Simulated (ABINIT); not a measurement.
Cl (Cmce), treated twice.

```cif
data_structure
_symmetry_space_group_name_H-M 'P 1'
_symmetry_Int_Tables_number 1
_cell_length_a 3.8670
_cell_length_b 3.8670
_cell_length_c 8.2100
_cell_angle_alpha 90.000
_cell_angle_beta 90.000
_cell_angle_gamma 71.161
_cell_volume 116.19
loop_
_atom_site_label
_atom_site_type_symbol
_atom_site_fract_x
_atom_site_fract_y
_atom_site_fract_z
_atom_site_occupancy
Cl1 Cl 0.87000 0.13000 0.10000 1
Cl2 Cl 0.63000 0.37000 0.60000 1
Cl3 Cl 0.13000 0.87000 0.90000 1
Cl4 Cl 0.37000 0.63000 0.40000 1
```

The cell and positions come from the Crystallography Open Database and are kept as given unless a step says otherwise.

The first (ABINIT, G0W0 on PBE, norm-conserving files, 4×4×2 mesh, 101 bands, screening to 108.8 eV, Godby-Needs plasmon pole) moved the gap on the mesh from 2.47 eV to 5.64 eV.

Question: What gap does the second give (ABINIT, QSGW on PBE, norm-conserving files, 4×4×2 mesh, 101 bands, screening to 108.8 eV, Godby-Needs plasmon pole, carried to self-consistency)?

7.17 eV, that is +1.53 eV from the first. Updating levels and orbitals weakens the screening, and without vertex terms the gap overshoots.

The 4×4×2 mesh is coarse for this cell, which bears on the long-range parts of exchange and screening.

In the updated screening the q = 0 part is built from Kohn-Sham bands under a rigid shift, the other q from the quasiparticle levels.

Wall times in the study that this comes from, which may hold more runs than are used here (ABINIT, PBE, Cl, 4 atoms, cutoff 25 Ha), all on 4 MPI ranks of AMD EPYC 7571, shared host:

| run | k-mesh | bands | screening cutoff | frequencies | runs | wall time |
| --- | --- | --- | --- | --- | --- | --- |
| SCF | 6×6×4 | – | – | – | 1 | 97 s |
| states at fixed density | 4×4×2 | 111 | – | – | 1 | 4.1 min |
| screening | 4×4×2 | 101 | 4 Ha | plasmon pole | 1 | 5.6 min |
| G0W0 self-energy | 4×4×2 | 101 | 4 Ha | plasmon pole | 1 | 35 s |
| QSGW self-energy, one cycle | 4×4×2 | 101 | 4 Ha | plasmon pole | 5 | 13 to 17 min each |
| screening, one cycle | 4×4×2 | 101 | 4 Ha | plasmon pole | 8 | 33 s to 4.8 min each |

Each time is that of one step. Some steps read the files of earlier runs, which need not all be listed here.

[Paths, hosts, dates, memory and timing lines, banners, echoed tables and standing remarks are left out of the program output.]

[Logs are printed without paths, hosts, clocks, repeated set-up lines and the standing remarks that a program may print on its own settings, such as how far it seeks lower states.]

[Runs of the session that timed out or met a known fault of the program may be left out.]

[Hosts, paths, dates, database ids (printed as entryN), source tags and the programs' standing remarks are cut or masked in the printed files.]

[G0W0 gaps are taken among the corrected bands and points alone; a level outside them can change the order at an edge.]

[Where the unnamed code stands beside ABINIT at settings called matched, ABINIT's density can come from a denser mesh and the files from another edition; pairs whose starting gaps differed by over 0.03 eV were left out, so agreement reads better than it is.]
